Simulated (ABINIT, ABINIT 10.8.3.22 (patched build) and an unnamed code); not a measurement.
# Do two plane-wave codes agree on Ca2H6Os (Fm-3m)?

Aim: repeat a many-body step on Ca2H6Os (Fm-3m) in a second program.

Method: PBEsol and many-body steps on it, plane waves, in ABINIT 10.8.3.22 (patched build) and the unnamed code.

Most raw output is cut from this account.

### 1. The structure

Symmetry: Fm-3m, No. 225, cubic system. Conventional cell: a = 7.230 Å, b = 7.230 Å, c = 7.230 Å, α = 90.00°, β = 90.00°, γ = 90.00°. Nearest to Ca lie 12 H at 2.56 Å. Nearest to H lie 1 Os at 1.71 Å and 4 H at 2.42 Å and 4 Ca at 2.56 Å. Nearest to Os lie 6 H at 1.71 Å. Farther neighbours are not listed.

The cell and positions are those that the Materials Project relaxed with its own functionals (PBE, PBE+U or r2SCAN), kept fixed. Spin-orbit coupling is left out unless a step names it.

### 2. Empty states on the mesh, 2×2×2 mesh, 190 bands

This step: ABINIT 10.8.3.22 (patched build); DFT, PBEsol, plane waves, norm-conserving pseudopotentials.

The sums over transitions need many empty states on a uniform mesh; this step solves for them.

run.abi

```
acell 3*1.0 Angstrom
rprim 
  -0.000000000000 3.614821300000 3.614821300000
  3.614821300000 -0.000000000000 3.614821300000
  3.614821300000 3.614821300000 -0.000000000000
ntypat 3
znucl 20 1 76
natom 9
typat 1 1 2 2 2 2 2 2 3
xred 
  0.250000000000 0.250000000000 0.250000000000
  0.750000000000 0.750000000000 0.750000000000
  0.762819760000 0.237180240000 0.237180240000
  0.237180240000 0.762819760000 0.762819760000
  0.237180240000 0.762819760000 0.237180240000
  0.762819760000 0.237180240000 0.762819760000
  0.237180240000 0.237180240000 0.762819760000
  0.762819760000 0.762819760000 0.237180240000
  0.000000000000 0.000000000000 0.000000000000
pp_dirpath "pseudos"
pseudos "Ca.upf, H.upf, Os.upf"
ecut 33
ngkpt 2 2 2
nshiftk 1
shiftk 0 0 0
kptopt 1
chksymbreak 0
iscf -2
irdden 1
istwfk *1
nband 190
nbdbuf 16
tolwfr 1e-09
nstep 60
prtvol 0
indata_prefix "in"
outdata_prefix "out"
tmpdata_prefix "tmp"
```

The run is started by

```
abinit run.abi > log
```

1 MPI rank of Arm Neoverse V2, shared host.

This step gave:

```
gap                                                           : 2.604 eV
k of the valence top                                          : 0.5, 0.5, 0
k of the conduction bottom                                    : 0.5, 0.5, 0
least direct gap                                              : 2.604 eV
k points computed                                             : 3
lowest point of the top converged band, above the valence top : 69.6299 eV
```

On this mesh the gap is 2.604 eV.

The density comes from a self-consistent run that is not shown.

### 3. Screening, 2×2×2 mesh, 83 bands, screening to 114.3 eV

The RPA dielectric matrix is built and inverted for each q.

This step: RPA screening on PBEsol, plane waves, norm-conserving pseudopotentials.

run.abi, as its differences from that of step 2:

```diff
@@ -27,10 +27,11 @@
 chksymbreak 0
-iscf -2
-irdden 1
 istwfk *1
-nband 190
-nbdbuf 16
-tolwfr 1e-09
-nstep 60
-prtvol 0
+occopt 1
+irdwfk 1
+optdriver 3
+nband 83
+ecuteps 4.2
+inclvkb 2
+awtr 1
+symchi 1
 indata_prefix "in"
```

The run is started by

```
abinit run.abi > log
```

This step gave:

- ε∞ with local fields, on this mesh, along the program's q direction: 4.729
- the same without local fields: 5.723
- plasma frequency: 24.76 eV
- plane waves in the screening matrix: 259

Local fields lower ε∞ by 17 %. On a Γ-centred mesh this coarse the value itself is usually too large, while a short band sum pulls it down.

### 4. ABINIT, norm-conserving, Godby-Needs plasmon pole

The self-energy is evaluated for the states that the input lists, and the levels follow from it, in one-shot runs by the linearised quasiparticle equation.

This step: G0W0 on PBEsol, plane waves, norm-conserving pseudopotentials.

run.abi, as its differences from that of step 3:

```diff
@@ -30,8 +30,17 @@
 irdwfk 1
-optdriver 3
+optdriver 4
 nband 83
+gwcalctyp 0
+ecutsigx 33
+symsigma 1
+nkptgw 2
+kptgw 
+  0.5000000000 0.5000000000 0.0000000000
+  0.0000000000 0.0000000000 0.0000000000
+bdgw 
+  20 23
+  19 23
 ecuteps 4.2
-inclvkb 2
-awtr 1
-symchi 1
+irdscr 1
+ppmodel 1
 indata_prefix "in"
```

The run is started by

```
abinit run.abi > log
```

This step gave:

- G0W0 gap on the points computed: 3.834 eV
- starting gap on the mesh: 2.604 eV
- k of the valence top: 0.5, 0.5, 0
- k of the conduction bottom: 0.5, 0.5, 0
- Z at the valence top: 0.799
- Z at the conduction bottom: 0.829
- least direct G0W0 gap on the computed points: 3.834 eV

The gap on the mesh goes from 2.60 eV to 3.83 eV, a correction of +1.23 eV.

### 5. Screening, 2×2×2 mesh, 83 bands, screening to 114.3 eV

This step: RPA screening on PBEsol, plane waves, norm-conserving pseudopotentials.

run.abi, as its differences from that of step 4:

```diff
@@ -30,17 +30,14 @@
 irdwfk 1
-optdriver 4
+optdriver 3
 nband 83
-gwcalctyp 0
-ecutsigx 33
-symsigma 1
-nkptgw 2
-kptgw 
-  0.5000000000 0.5000000000 0.0000000000
-  0.0000000000 0.0000000000 0.0000000000
-bdgw 
-  20 23
-  19 23
 ecuteps 4.2
-irdscr 1
-ppmodel 1
+inclvkb 2
+awtr 1
+symchi 1
+gwcalctyp 2
+nfreqre 16
+freqremax 40 eV
+nfreqim 8
+spmeth 1
+nomegasf 120
 indata_prefix "in"
```

The run is started by

```
abinit run.abi > log
```

Hardware: 1 MPI rank.

This step gave:

```yaml
eps_infinity_with_local_fields_on_this_mesh_along_the_program_s_q_direction: 4.758
the_same_without_local_fields: 5.766
plasma_frequency: 24.76 eV
plane_waves_in_the_screening_matrix: 259
```

### 6. ABINIT, norm-conserving, contour deformation

This step: G0W0 on PBEsol, plane waves, norm-conserving pseudopotentials.

run.abi, as its differences from that of step 5:

```diff
@@ -30,14 +30,16 @@
 irdwfk 1
-optdriver 3
+optdriver 4
 nband 83
+gwcalctyp 2
+ecutsigx 33
+symsigma 1
+nkptgw 2
+kptgw 
+  0.5000000000 0.5000000000 0.0000000000
+  0.0000000000 0.0000000000 0.0000000000
+bdgw 
+  20 23
+  19 23
 ecuteps 4.2
-inclvkb 2
-awtr 1
-symchi 1
-gwcalctyp 2
-nfreqre 16
-freqremax 40 eV
-nfreqim 8
-spmeth 1
-nomegasf 120
+irdscr 1
 indata_prefix "in"
```

The run is started by

```
abinit run.abi > log
```

Numbers from this step:

```yaml
g0w0_gap_on_the_points_computed: 3.796 eV
starting_gap_on_the_mesh: 2.604 eV
k_of_the_valence_top: 0.5, 0.5, 0
k_of_the_conduction_bottom: 0.5, 0.5, 0
z_at_the_valence_top: 0.764
z_at_the_conduction_bottom: 0.806
least_direct_g0w0_gap_on_the_computed_points: 3.796 eV
```

Against G0W0 in ABINIT (2×2×2 mesh, 83 bands, screening to 114.3 eV, Godby-Needs plasmon pole), the gap moves by −0.038 eV.

### 7. The unnamed code, norm-conserving, Godby-Needs plasmon pole

This step: unnamed code; G0W0 on PBEsol, plane waves, norm-conserving pseudopotentials.

Now the one-shot GW correction: screening in the RPA, then the self-energy of the levels asked for.

input.yaml

```yaml
crystal:
  lattice:
    - [0.0, 3.6148213, 3.6148213]
    - [3.6148213, 0.0, 3.6148213]
    - [3.6148213, 3.6148213, 0.0]
  atoms:
    - { symbol: Ca, position: [0.25, 0.25, 0.25] }
    - { symbol: Ca, position: [0.75, 0.75, 0.75] }
    - { symbol: H, position: [0.76281976, 0.23718024, 0.23718024] }
    - { symbol: H, position: [0.23718024, 0.76281976, 0.76281976] }
    - { symbol: H, position: [0.23718024, 0.76281976, 0.23718024] }
    - { symbol: H, position: [0.76281976, 0.23718024, 0.76281976] }
    - { symbol: H, position: [0.23718024, 0.23718024, 0.76281976] }
    - { symbol: H, position: [0.76281976, 0.76281976, 0.23718024] }
    - { symbol: Os, position: [0.0, 0.0, 0.0] }
kpoints:
  mp_grid: { grid: [2, 2, 2] }
hamiltonian:
  xc: pbesol
  pseudopotentials: { kind: nc, accuracy: standard }
scf:
  occupations: { method: fixed }
gw:
  n_empty_bands: 62
  ecut_chi: 114.29
  qp_bands: [v2, c2]
  qp_kpoints: [[0.5, 0.5, 0.0], [0.0, 0.0, 0.0]]
  screening: { model: godby_needs }
  pair_densities: pseudo
  plasmon_pole_fit_frequency: 24.7592
basis:
  ecutwfc: 897.98
```

The run is started by

```
dft run input.yaml --threads 1 --pin off --max-ram 1382MiB --backend cpu --events-out ev --progress --plain --runs-dir out
```

The job ended after 8.8 s (1 thread; peak memory 0.33 GiB).

This step gave:

| Property | Result |
| --- | --- |
| G0W0 gap on the points computed | 3.935 eV |
| starting gap on the mesh | 2.618 eV |
| Z at the valence top | 0.7912 |
| Z at the conduction bottom | 0.8200 |
| k of the valence top | 0, -0.5, -0.5 |
| k of the conduction bottom | 0, -0.5, -0.5 |
| gap by the linearised equation | 3.948 eV |

Against G0W0 in ABINIT (2×2×2 mesh, 83 bands, screening to 114.3 eV, Godby-Needs plasmon pole), the gap moves by +0.101 eV.

### 8. The unnamed code, PAW, contour deformation

This step: G0W0 on PBEsol, plane waves, PAW.

input.yaml, as its differences from that of step 7:

```diff
@@ -19,3 +19,2 @@
   xc: pbesol
-  pseudopotentials: { kind: nc, accuracy: standard }
 scf:
@@ -27,6 +26,2 @@
   qp_kpoints: [[0.5, 0.5, 0.0], [0.0, 0.0, 0.0]]
-  screening: { model: godby_needs }
-  pair_densities: pseudo
-  plasmon_pole_fit_frequency: 24.7592
-basis:
-  ecutwfc: 897.98
+  screening: { model: contour_deformation }
```

It took 4.5 s on 1 thread; peak memory 0.3 GiB.

Numbers from this step:

```
G0W0 gap on the points computed : 3.955 eV
starting gap on the mesh        : 2.630 eV
Z at the valence top            : 0.7573
Z at the conduction bottom      : 0.7989
k of the valence top            : 0, -0.5, -0.5
k of the conduction bottom      : 0, -0.5, -0.5
gap by the linearised equation  : 3.980 eV
```

Against G0W0 in ABINIT (2×2×2 mesh, 83 bands, screening to 114.3 eV, contour deformation), the gap moves by +0.159 eV.

### 9. The unnamed code, norm-conserving, contour deformation

This step: G0W0 on PBEsol, plane waves, norm-conserving pseudopotentials.

input.yaml, as its differences from that of step 8:

```diff
@@ -19,2 +19,3 @@
   xc: pbesol
+  pseudopotentials: { kind: nc, accuracy: standard }
 scf:
@@ -27 +28,4 @@
   screening: { model: contour_deformation }
+  pair_densities: pseudo
+basis:
+  ecutwfc: 897.98
```

Wall time 8.8 s (1 thread); peak memory 0.33 GiB.

This step gave:

| Item | Value |
| --- | --- |
| G0W0 gap on the points computed | 3.889 eV |
| starting gap on the mesh | 2.618 eV |
| k of the valence top | 0, -0.5, -0.5 |
| k of the conduction bottom | 0, -0.5, -0.5 |
| gap by the linearised equation | 3.917 eV |

Against G0W0 in ABINIT (2×2×2 mesh, 83 bands, screening to 114.3 eV, contour deformation), the gap moves by +0.093 eV.

### 10. Side by side

Times are wall times on the hardware named with each run, good to a factor of about two.

```tsv
run	mesh	bands	screening cutoff (eV)	DFT gap (eV)	gap on the mesh (eV)	direct (eV)	ε∞ used	time
ABINIT, norm-conserving, Godby-Needs plasmon pole	2×2×2	83	114.3	2.604	3.834	3.834	4.73	-
ABINIT, norm-conserving, contour deformation	2×2×2	83	114.3	2.604	3.796	3.796	4.76	-
unnamed code, norm-conserving, Godby-Needs plasmon pole	2×2×2	83	114.29	2.618	3.935	-	4.72	8.8 s
unnamed code, PAW, contour deformation	2×2×2	83	114.29	2.630	3.955	-	4.72	4.5 s
unnamed code, norm-conserving, contour deformation	2×2×2	83	114.29	2.618	3.889	-	4.72	8.8 s
```

### 11. Results

* ABINIT, norm-conserving, Godby-Needs plasmon pole: 3.834 eV
* ABINIT, norm-conserving, contour deformation: 3.796 eV
* the unnamed code, norm-conserving, Godby-Needs plasmon pole: 3.935 eV
* the unnamed code, PAW, contour deformation: 3.955 eV
* the unnamed code, norm-conserving, contour deformation: 3.889 eV
* known limits: not at the basis limit; no spin polarisation; d states lean on the start; no spin-orbit coupling; coarse k mesh

What this shows: unnamed code, norm-conserving, Godby-Needs plasmon pole lies +0.101 eV from ABINIT, norm-conserving, Godby-Needs plasmon pole; the starts differ by +0.014 eV and the shifts by +0.087 eV. The unnamed code solves the quasiparticle equation for its root while ABINIT linearises it; linearised, the unnamed code gives 3.948 eV, +0.114 eV from ABINIT. The unnamed code, PAW, contour deformation lies +0.159 eV from ABINIT, norm-conserving, contour deformation; the starts differ by +0.025 eV and the shifts by +0.133 eV. The unnamed code solves the quasiparticle equation for its root while ABINIT linearises it; linearised, the unnamed code gives 3.980 eV, +0.184 eV from ABINIT. The unnamed code, norm-conserving, contour deformation lies +0.093 eV from ABINIT, norm-conserving, contour deformation; the starts differ by +0.014 eV and the shifts by +0.079 eV. The unnamed code solves the quasiparticle equation for its root while ABINIT linearises it; linearised, the unnamed code gives 3.917 eV, +0.121 eV from ABINIT. Rows with PAW differ in potentials and in the treatment of core-valence exchange; only pairs with norm-conserving files and the same frequency model test the programs themselves. The unnamed code builds its density on the GW mesh itself and its time holds the whole chain; ABINIT read a density from a denser mesh. Bands and cutoff are finite, so the gap is not at the basis limit. The miss can reach some tenths of an eV and take either sign; the mesh is an error of its own. In the G0W0 runs levels were corrected at 2 k points alone, so a gap called «on the mesh» is the least over those, and an edge elsewhere would be missed. The 2×2×2 mesh is coarse for this cell (its supercell is 10 Å along the shortest edge). The RPA ε∞ on it, from the PBEsol start, is 4.72; such meshes misread the long-range screening, most where the gap is narrow. The runs have no spin polarisation. For a closed low-spin shell that is the natural state; where a d or f shell is open it is a constraint, and the gap is then not the crystal's own. With d states at the gap, one-shot GW leans hard on its start. The many-body steps are scalar-relativistic: spin-orbit coupling is not in them.

[Paths, hosts, dates, memory and timing lines, banners, echoed tables and standing remarks are left out of the program output.]

[Logs are printed without paths, hosts, clocks, repeated set-up lines and the standing remarks that a program may print on its own settings, such as how far it seeks lower states.]

[Runs of the session that timed out or met a known fault of the program may be left out.]

[Hosts, paths, dates, database ids (printed as entryN), source tags and the programs' standing remarks are cut or masked in the printed files.]

[G0W0 gaps are taken among the corrected bands and points alone; a level outside them can change the order at an edge.]

[Where the unnamed code stands beside ABINIT at settings called matched, ABINIT's density can come from a denser mesh and the files from another edition; pairs whose starting gaps differed by over 0.03 eV were left out, so agreement reads better than it is.]
